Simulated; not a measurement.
# Zn (P6_3/mmc, 2 atoms in the cell) under uniaxial strain along c, part 2 of 2

Wanted: the shifts of the zone-centre modes of Zn (P6_3/mmc, 2 atoms in the cell) with strain.

DFT LDA, scalar-relativistic, plane waves, PAW; PAW set soft_1.

So far. Step 4 (Tight relaxation): The forces vanish by symmetry and the pressure is 0.007 GPa, within the tolerances set. The cell now holds 13.67 Å³/atom.

The database entry behind the starting cell differs from later determinations by our own check (about 0.3 % long), so it need not match the best structure at ambient conditions.

## (5) Modes at rest

The force constants come from the linear response of the density to a displacement.

The modes at rest are the reference of the series.

Input file input.yaml:

```yaml
crystal:
  lattice:
    - [2.5503256208, 0.0, 0.0]
    - [-1.2751628104, 2.2086467756, 0.0]
    - [0.0, 0.0, 4.8546608673]
  atoms:
    - { symbol: Zn, position: [0.3333333333, 0.6666666667, 0.25] }
    - { symbol: Zn, position: [0.6666666667, 0.3333333333, 0.75] }
kpoints:
  mp_grid: { grid: [18, 18, 10] }
hamiltonian:
  xc: lda
  pseudopotentials: { kind: paw, paw: { folder: soft_1 }, xc_functional: pbe }
scf:
  occupations: { method: methfessel_paxton, width: 0.2 }
output:
  eigenvalues: true
phonons:
  method: dfpt
```

Command:

```
$ dft run input.yaml --threads 4 --pin off --max-ram 10240MiB --backend cpu --events-out ev --progress --plain --runs-dir out
```

Numbers of over 12 decimals in the logs are rounded to 6 here.

What it wrote:

```text
zone centre: on kpoints.mp_grid the ground state, and the responses unless they are solved on pairs of k-points, stand on 546 of the mesh's 3240 k-points, reduced under 4 symmetry operations, with k and −k counted as one. Each operation leaves every solved displacement unchanged or reverses it
[...]
Crystal: 2 atoms, lattice volume = 27.345 Å³
Basis set: ecut = 420 eV, 527 PW (Γ), exchange–correlation on 36×36×72 points (8 copies of the dense FFT grid, shifted against one another)
Bands: 16, of which v1, the nominal top of the filled ones, is band 12 counted from 1 (11 counted from 0)
Symmetry: 24 space group operations
k-points: 546 of 3240 (irreducible under 4 space group operations, time reversal used)
[...]
SCF iter   1: F=—  HF=-6492.859745 eV  |F-HF|=—  |Δ(HF+E_count)|=         —  Δρ=7.34e-2  dr2=1.05e0  ethr=3.10e-3  ⟨swp⟩=5.7  Hψ=52180  notcnv=0
[...]
SCF iter   8: F=-6492.532181 eV  HF=-6492.532181 eV  |F-HF|=0.00e0  |Δ(HF+E_count)|=  2.14e-10  S|Δr|=    0.00e0  Δρ=1.43e-7  dr2=1.92e-12  ethr=1.00e-12  ⟨swp⟩=5.6  Hψ=53553  notcnv=0
SCF 1 converged in 8 iterations: F = -6492.532181 eV  dr2 = 1.92e-12
[...]
DFPT response loops at Γ: preconditioner auto → Kerker (q_TF=auto, 2.670 Å⁻¹) (partly filled bands, converged f_vac=0.000); β = 1.00, the filter's whole step (`scf.mixing.beta` (0.50) is not read by the response loops under this deck's `scf.mixing.preconditioner`; to damp them name `kerker` or `kerker_dos`, under which they read `scf.mixing.beta`, and type it under 1.00, their step now; both keys bind the ground state too); Broyden in place of MSR1
SCF converged after 8 iterations
[...]
Free energy (F): -6492.532181 eV
[...]
Internal energy: -6492.532565 eV  (E = F + TS)
E sigma→0 (E₀):  -6492.532277 eV
Entropy (-TS):   0.000385 eV (0.192 meV/atom)
Fermi energy:    12.238050 eV
[...]
--- Band table (eV; the first three rows and the last of 546) ---
  k-point 0: bands = [... 8 lower, 4.7322, 4.9584, 4.9584, 7.9816, 8.9664, 25.7818, 29.7827, 31.4401]
  k-point 1: bands = [... 8 lower, 4.7396, 4.9543, 4.9543, 7.1343, 9.9547, 24.6860, 30.9204, 31.5039]
  k-point 2: bands = [... 8 lower, 4.7602, 4.9421, 4.9421, 6.0863, 11.4327, 22.7180, 31.6923, 31.6923]
  k-point 545: bands = [... 8 lower, 5.0112, 5.0112, 9.4044, 9.4044, 16.6186, 16.6186, 18.2915, 18.2915]
--- Phonons (Γ-DFPT): 2 representative perturbations + reference, on 546 of 3240 k-points (Σ response iterations 7) ---
  k mesh reduced under 4 symmetry operations, with k and −k counted as one. Each operation leaves every solved displacement unchanged or reverses it
  ASR residual: 5.718e-5 → 0.000e0 eV/Å²; symmetrization residual: 1.759e-13 eV/Å²
  ASR residual per site (eV/Å²): 5.72e-5 5.72e-5
  Γ frequencies (cm⁻¹): 0.00 0.00 0.00 74.76 74.76 141.67
  non-analytic LO–TO correction: not included (Born effective charges unavailable; polar crystals: no LO–TO splitting at Γ)
```

Run time: 15 s. Hardware: 4 threads of Arm Neoverse V2, shared host; peak memory 1.1 GiB.

Reading the cycles: dr2 is the Hartree energy of the density residual (eV), the measure of convergence; HF is the Harris–Foulkes estimate of the energy, which meets the free energy F at convergence.

Numbers from this step:

```
sum-rule residual before enforcement                    : 5.72e-5 eV/Å²
point group                                             : 6/mmm
highest optical mode at the zone centre (no LO-TO term) : 141.7 cm⁻¹
lowest optical zone-centre mode                         : 74.76 cm⁻¹
```

Patterns of degenerate modes are one choice out of their space. Modes at Γ:

| mode | frequency (cm⁻¹) | symmetry |
| --- | --- | --- |
| 1 | 0.0 | acoustic |
| 2 | 0.0 | acoustic |
| 3 | 0.0 | acoustic |
| 4 | 74.8 | E2g |
| 5 | 74.8 | E2g |
| 6 | 141.7 | B1g |

Displacements in mode 5 (74.8 cm⁻¹), the largest set to 1:
```
Zn1  0.00 -1.00  0.00
Zn2  0.00  1.00  0.00
```

Displacements in mode 6 (141.7 cm⁻¹), the largest set to 1:
```
Zn1  0.00  0.00  1.00
Zn2  0.00  0.00 -1.00
```

Before it was imposed, the acoustic sum rule was missed by 5.7e-5 eV/Å². Small misses are needed for a sound result but don't prove that mesh and cutoff are converged. The lowest optical mode is real, 74.8 cm⁻¹.

## (6) Relaxation of a member: uniaxial strain of +4 % along c

The cell takes a uniaxial strain of +4 % along c. The strained length and the angles are held, while the rest of the cell and the atoms relax.

input.yaml, the sections that differ from step 5:

```yaml
crystal:
  lattice:
    - [2.5416455542, 0.0, 0.0]
    - [-1.2708227771, 2.2011296174, 0.0]
    - [0.0, 0.0, 5.0488473021]
  atoms:
    - { symbol: Zn, position: [0.3333333322, 0.6666666678, 0.25] }
    - { symbol: Zn, position: [0.6666666678, 0.3333333322, 0.75] }
output:
  forces: true
  stress: true
  eigenvalues: true
relax:
  adjacent_minimum: "off"
  f_tol: 0.001
  max_steps: 60
  cell: { stress_tol: 0.01, fix: [c, angles] }
# kpoints, hamiltonian, scf: as in step 5
# phonons: removed
```

What it wrote:

```text
[...]
k-point 545: bands = [... 8 lower, 4.7832, 4.7832, 9.7816, 9.7816, 12.3121, 12.3121, 21.4023, 21.4023]
--- Relaxed structure (3 steps of the walk, 3 accepted, 1 SCFs on fresh bases) ---
[...]
cell:  # Å, volume = 28.1776 Å³
    - [2.538579, -2.771502187912111e-19, 0.0]
    - [-1.269289, 2.198474, 0.0]
    - [0.0, 0.0, 5.0488473021]
  atoms:
    - { symbol: Zn, position: [0.333333, 0.666667, 0.250000] }
    - { symbol: Zn, position: [0.666667, 0.333333, 0.750000] }
[key lines of the parts left out:]
SCF converged after 6 iterations
Free energy (F): -6492.518034 eV
Fermi energy:    11.592489 eV
P = ⅓ Tr σ = -1.2860 GPa (-12.860 kbar)
```

The job ended after 12 s (4 threads; peak memory 0.52 GiB; 47 s of CPU time).

The steps of the relaxation:

| step | energy less that of the first step (eV) | largest force component (eV/Å) | pressure (GPa) | volume (Å³) |
| --- | --- | --- | --- | --- |
| 1 | 0.0000 | 0.0000 | -1.57 | 28.25 |
| 2 | -0.0001 | 0.0000 | -1.42 | 28.21 |
| 3 | -0.0001 | 0.0000 | -1.29 | 28.18 |
| 4* | -0.0001 | 0.0000 | -1.29 | 28.18 |

Relaxation steps marked * repeat the geometry before them on a plane-wave basis chosen anew for their cell, so energy and pressure can jump there.

| conventional cell, symmetrised | before | after | change |
| --- | --- | --- | --- |
| a (Å) | 2.542 | 2.539 | -0.1 % |
| b (Å) | 2.542 | 2.539 | -0.1 % |
| c (Å) | 5.049 | 5.049 | +0.0 % |
| volume (Å³/atom) | 14.12 | 14.09 | -0.2 % |

Final coordinates:

```xyz
2
Lattice="2.5386 0.0000 0.0000 -1.2693 2.1985 0.0000 0.0000 0.0000 5.0488" Properties=species:S:1:pos:R:3 pbc="T T T"
Zn    0.0000    1.4656    1.2622
Zn    1.2693    0.7328    3.7866
```

This step gave:

```
pressure        : -1.286 GPa
volume per atom : 14.09 Å³
```

The forces vanish by symmetry.

The cell shrank by 0.2 % in volume.

## (7) Zone-centre modes of the member: uniaxial strain of +4 % along c

The zone-centre modes follow for uniaxial strain of +4 % along c.

input.yaml, the sections that differ from step 6:

```yaml
crystal:
  lattice:
    - [2.5385788219, 0.0, 0.0]
    - [-1.269289411, 2.1984737493, 0.0]
    - [0.0, 0.0, 5.0488473021]
  atoms:
    - { symbol: Zn, position: [0.3333333358, 0.6666666642, 0.25] }
    - { symbol: Zn, position: [0.6666666642, 0.3333333358, 0.75] }
output:
  eigenvalues: true
phonons:
  method: dfpt
# kpoints, hamiltonian, scf: as in step 6
# relax: removed
```

What it wrote:

```text
[...]
Crystal: 2 atoms, lattice volume = 28.178 Å³
Basis set: ecut = 420 eV, 551 PW (Γ), exchange–correlation on 36×36×72 points (8 copies of the dense FFT grid, shifted against one another)
Bands: 16, of which v1, the nominal top of the filled ones, is band 12 counted from 1 (11 counted from 0)
Symmetry: 24 space group operations
k-points: 546 of 3240 (irreducible under 4 space group operations, time reversal used)
[...]
SCF iter   1: F=—  HF=-6492.835286 eV  |F-HF|=—  |Δ(HF+E_count)|=         —  Δρ=7.13e-2  dr2=1.02e0  ethr=3.10e-3  ⟨swp⟩=5.7  Hψ=51827  notcnv=0
[...]
SCF iter   8: F=-6492.518034 eV  HF=-6492.518034 eV  |F-HF|=9.09e-13  |Δ(HF+E_count)|=  4.62e-10  S|Δr|=    0.00e0  Δρ=1.72e-7  dr2=2.69e-12  ethr=1.00e-12  ⟨swp⟩=5.6  Hψ=54111  notcnv=0
SCF 1 converged in 8 iterations: F = -6492.518034 eV  dr2 = 2.69e-12
[...]
SCF converged after 8 iterations
[...]
Free energy (F): -6492.518034 eV
[...]
Internal energy: -6492.517972 eV  (E = F + TS)
E sigma→0 (E₀):  -6492.518019 eV
Entropy (-TS):   -0.000063 eV (-0.031 meV/atom)
Fermi energy:    11.592489 eV
[...]
--- Band table (eV; the first three rows and the last of 546) ---
  k-point 0: bands = [... 8 lower, 4.3329, 4.5028, 4.5028, 7.4718, 7.9593, 23.5883, 27.7709, 31.5057]
  k-point 1: bands = [... 8 lower, 4.3380, 4.4995, 4.4995, 6.5423, 9.0212, 22.6355, 28.8008, 31.5634]
  k-point 2: bands = [... 8 lower, 4.3525, 4.4895, 4.4895, 5.5551, 10.4120, 20.8527, 30.7925, 31.7338]
  k-point 545: bands = [... 8 lower, 4.5356, 4.5356, 9.0370, 9.0370, 16.3107, 16.3107, 17.9917, 17.9917]
[...]
ASR residual: 4.427e-5 → 0.000e0 eV/Å²; symmetrization residual: 1.590e-10 eV/Å²
  ASR residual per site (eV/Å²): 4.43e-5 4.43e-5
  Γ frequencies (cm⁻¹): 0.00 0.00 0.00 66.09 66.09 120.30
[...]
```

It took 17 s on 4 threads; peak memory 1.1 GiB; 62 s of CPU time.

This step gave:

| Item | Value |
| --- | --- |
| sum-rule residual before enforcement | 4.43e-5 eV/Å² |
| highest optical mode at the zone centre (no LO-TO term) | 120.3 cm⁻¹ |
| lowest optical zone-centre mode | 66.09 cm⁻¹ |

Patterns of degenerate modes are one choice out of their space. Modes at Γ:

| mode | frequency (cm⁻¹) | symmetry |
| --- | --- | --- |
| 1 | 0.0 | acoustic |
| 2 | 0.0 | acoustic |
| 3 | 0.0 | acoustic |
| 4 | 66.1 | E2g |
| 5 | 66.1 | E2g |
| 6 | 120.3 | B1g |

The lowest optical mode is real, 66.1 cm⁻¹, and the highest lies at 120.3 cm⁻¹.

For the highest optical mode at the zone centre (no LO-TO term), step 5 gave 142 cm⁻¹; this run, with strain 4 %, gives 120 cm⁻¹ (-15 %).

## (8) Relaxation of a member: uniaxial strain of -4 % along c

The cell takes a uniaxial strain of -4 % along c. The strained length and the angles are held, while the rest of the cell and the atoms relax.

input.yaml, the sections that differ from step 7:

```yaml
crystal:
  lattice:
    - [2.5656737456, 0.0, 0.0]
    - [-1.2828368728, 2.2219386415, 0.0]
    - [0.0, 0.0, 4.6604744325]
  atoms:
    - { symbol: Zn, position: [0.3333333319, 0.6666666681, 0.25] }
    - { symbol: Zn, position: [0.6666666681, 0.3333333319, 0.75] }
output:
  forces: true
  stress: true
  eigenvalues: true
relax:
  adjacent_minimum: "off"
  f_tol: 0.001
  max_steps: 60
  cell: { stress_tol: 0.01, fix: [c, angles] }
# kpoints, hamiltonian, scf: as in step 7
# phonons: removed
```

What it wrote:

```text
[...]
Crystal: 2 atoms, lattice volume = 26.568 Å³
Basis set: ecut = 420 eV, 513 PW (Γ)
Bands: 16, of which v1, the nominal top of the filled ones, is band 12 counted from 1 (11 counted from 0)
Symmetry: 8 space group operations
k-points: 546 of 3240
[...]
k-point 545: bands = [... 8 lower, 5.4799, 5.4799, 10.2952, 10.2952, 12.8807, 12.8807, 23.8327, 23.8327]
--- Relaxed structure (4 steps of the walk, 4 accepted, 1 SCFs on fresh bases) ---
[...]
cell:  # Å, volume = 26.8001 Å³
    - [2.576841, 1.0182536593711316e-18, 0]
    - [-1.288420, 2.231610, 0]
    - [0, 0, 4.6604744325]
  atoms:
    - { symbol: Zn, position: [0.333333, 0.666667, 0.25] }
    - { symbol: Zn, position: [0.666667, 0.333333, 0.750000] }
[key lines of the parts left out:]
SCF converged after 5 iterations
Free energy (F): -6492.519306 eV
Fermi energy:    12.678531 eV
P = ⅓ Tr σ = 0.7768 GPa (7.768 kbar)
```

The job ended after 14 s (4 threads; peak memory 0.51 GiB).

Step by step:

| step | energy less that of the first step (eV) | largest force component (eV/Å) | pressure (GPa) | volume (Å³) |
| --- | --- | --- | --- | --- |
| 1 | 0.0000 | 0.0000 | 1.87 | 26.57 |
| 2 | -0.0005 | 0.0000 | 1.40 | 26.67 |
| 3 | -0.0007 | 0.0000 | 0.80 | 26.80 |
| 4 | -0.0007 | 0.0000 | 0.78 | 26.80 |
| 5* | -0.0008 | 0.0000 | 0.78 | 26.80 |

Relaxation steps marked * repeat the geometry before them on a plane-wave basis chosen anew for their cell, so energy and pressure can jump there.

| conventional cell, symmetrised | before | after | change |
| --- | --- | --- | --- |
| a (Å) | 2.566 | 2.577 | +0.4 % |
| b (Å) | 2.566 | 2.577 | +0.4 % |
| c (Å) | 4.660 | 4.660 | -0.0 % |
| volume (Å³/atom) | 13.28 | 13.40 | +0.9 % |

The relaxed structure:

```xyz
2
Lattice="2.5768 0.0000 0.0000 -1.2884 2.2316 0.0000 0.0000 0.0000 4.6605" Properties=species:S:1:pos:R:3 pbc="T T T"
Zn    0.0000    1.4877    1.1651
Zn    1.2884    0.7439    3.4954
```

Numbers from this step:

| Quantity | Value |
| --- | --- |
| pressure | 0.7768 GPa |
| volume per atom | 13.40 Å³ |

The forces vanish by symmetry.

The cell grew by 0.9 % in volume.

## (9) Zone-centre modes of the member: uniaxial strain of -4 % along c

The zone-centre modes follow for uniaxial strain of -4 % along c.

input.yaml, the sections that differ from step 8:

```yaml
crystal:
  lattice:
    - [2.5768409646, 0.0, 0.0]
    - [-1.2884204823, 2.2316097369, 0.0]
    - [0.0, 0.0, 4.6604744325]
  atoms:
    - { symbol: Zn, position: [0.3333333337, 0.6666666663, 0.25] }
    - { symbol: Zn, position: [0.6666666663, 0.3333333337, 0.75] }
output:
  eigenvalues: true
phonons:
  method: dfpt
# kpoints, hamiltonian, scf: as in step 8
# relax: removed
```

What it wrote:

```text
[...]
Crystal: 2 atoms, lattice volume = 26.800 Å³
Basis set: ecut = 420 eV, 513 PW (Γ), exchange–correlation on 36×36×64 points (8 copies of the dense FFT grid, shifted against one another)
Bands: 16, of which v1, the nominal top of the filled ones, is band 12 counted from 1 (11 counted from 0)
Symmetry: 24 space group operations
k-points: 546 of 3240 (irreducible under 4 space group operations, time reversal used)
[...]
k-point 1: bands = [... 8 lower, 4.9866, 5.2715, 5.2715, 7.6626, 10.9063, 26.8745, 30.9882, 30.9882]
  k-point 2: bands = [... 8 lower, 5.0173, 5.2573, 5.2573, 6.5494, 12.4744, 24.6940, 31.1960, 31.1960]
  k-point 545: bands = [... 8 lower, 5.3482, 5.3482, 9.6284, 9.6284, 16.7021, 16.7021, 18.3476, 18.3476]
[...]
ASR residual: 3.084e-5 → 0.000e0 eV/Å²; symmetrization residual: 3.091e-13 eV/Å²
  ASR residual per site (eV/Å²): 3.08e-5 3.08e-5
  Γ frequencies (cm⁻¹): 0.00 0.00 0.00 83.29 83.29 172.48
[...]
[key lines of the parts left out:]
SCF converged after 8 iterations
Free energy (F): -6492.519307 eV
Fermi energy:    12.678531 eV
```

Elapsed: 16 s, on 4 threads; peak memory 1.1 GiB.

Numbers from this step:

```yaml
sum_rule_residual_before_enforcement: 3.08e-5 eV/Å²
highest_optical_mode_at_the_zone_centre_no_lo_to_term: 172.5 cm⁻¹
lowest_optical_zone_centre_mode: 83.29 cm⁻¹
```

Patterns of degenerate modes are one choice out of their space. Modes at Γ:

| mode | frequency (cm⁻¹) | symmetry |
| --- | --- | --- |
| 1 | 0.0 | acoustic |
| 2 | 0.0 | acoustic |
| 3 | 0.0 | acoustic |
| 4 | 83.3 | E2g |
| 5 | 83.3 | E2g |
| 6 | 172.5 | B1g |

The lowest optical mode is real, 83.3 cm⁻¹, and the highest lies at 172.5 cm⁻¹.

Between step 5 and this run (strain -4 %) the value for the highest optical mode at the zone centre (no LO-TO term) moves from 142 cm⁻¹ to 172 cm⁻¹ (+22 %).

## (10) The series together

The members are set side by side, also those not shown above.

Stress is positive in compression; energies are extrapolated to zero smearing, and E0 is that at rest; the edges not held and the atoms are relaxed in each cell; all runs use 18×18×10 k points and Methfessel-Paxton smearing of 0.2 eV. State of the crystal along the series:

| strain (%) | stress along the axis (GPa) | free strain along a (%) | free strain along b (%) | E - E0 (meV/atom) |
| --- | --- | --- | --- | --- |
| -4 | 2.337 | 1.04 | 1.04 | 6.447 |
| -3 | 2.846 | 0.6018 | 0.6018 | 3.944 |
| -2 | 2.13 | 0.3408 | 0.3408 | 1.703 |
| -1 | 1.13 | 0.1483 | 0.1483 | 0.3498 |
| 0 | 0.002134 | 0 | 0 | 0 |
| 1 | -1.067 | -0.1304 | -0.1304 | 0.4878 |
| 2 | -2.143 | -0.2408 | -0.2408 | 1.821 |
| 3 | -3.149 | -0.3403 | -0.3403 | 4.074 |
| 4 | -3.865 | -0.4606 | -0.4606 | 7.129 |

Optical modes are counted from below at rest and tracked from member to member by their patterns, and modes that stay within 0.3 cm⁻¹ of each other stand once; labels, where given, are those at rest; the edges not held and the atoms are relaxed in each cell; all runs use 18×18×10 k points and Methfessel-Paxton smearing of 0.2 eV. Optical modes along the series:

| strain (%) | optical mode 1 E2g (cm⁻¹) | optical mode 2 B1g (cm⁻¹) |
| --- | --- | --- |
| -4 | 83.29 | 172.5 |
| -3 | 81.49 | 167.3 |
| -2 | 79.38 | 160.4 |
| -1 | 77.09 | 150.9 |
| 0 | 74.76 | 141.7 |
| 1 | 72.63 | 135.7 |
| 2 | 70.61 | 131.2 |
| 3 | 68.44 | 125.9 |
| 4 | 66.09 | 120.3 |

Value and slope at zero strain of a cubic (a lower polynomial where under five rows exist) through the rows within 2 % of rest. Slopes at rest:

| mode | frequency (cm⁻¹) | shift per percent of strain (cm⁻¹) | shift per GPa of compressive stress (cm⁻¹) |
| --- | --- | --- | --- |
| optical mode 1 E2g | 74.8 | -2.24 | 2.02 |
| optical mode 2 B1g | 142.1 | -7.74 | 6.98 |

## (11) Results

```yaml
members: 9
highest_optical_mode_at_the_zone_centre_no_lo_to_term_at_rest: 141.7 cm⁻¹
young_s_modulus_along_c: 111 GPa
optical_mode_1_e2g_shift_per_percent: -2.24 cm⁻¹
optical_mode_2_b1g_shift_per_percent: -7.74 cm⁻¹
```

What this shows: The stress changes by 1.11 GPa for each percent, a Young’s modulus of 111 GPa along c. For each percent the free edge responds with -0.14 %. Within 2 % of rest optical mode 2 B1g bends away from a straight line, so a single slope holds only near rest. These are harmonic frequencies at zero temperature: anharmonic shifts, linewidths and thermal expansion are left out. With no gap, or one that is small against the smearing, the frequencies hang on the k mesh and the smearing, most of all near Kohn anomalies. The PAW files were made for PBE; the program adapts parts of them to the functional of the run, but their partial waves stay those of PBE, an approximation that was not tested in this session. Only the zone centre was solved, so an instability at another wavevector cannot show here.

[Logs are printed without paths, hosts, clocks, repeated set-up lines and the standing remarks that a program may print on its own settings, such as how far it seeks lower states.]

[Hosts, paths, dates, database ids (printed as entryN), source tags and the programs' standing remarks are cut or masked in the printed files.]
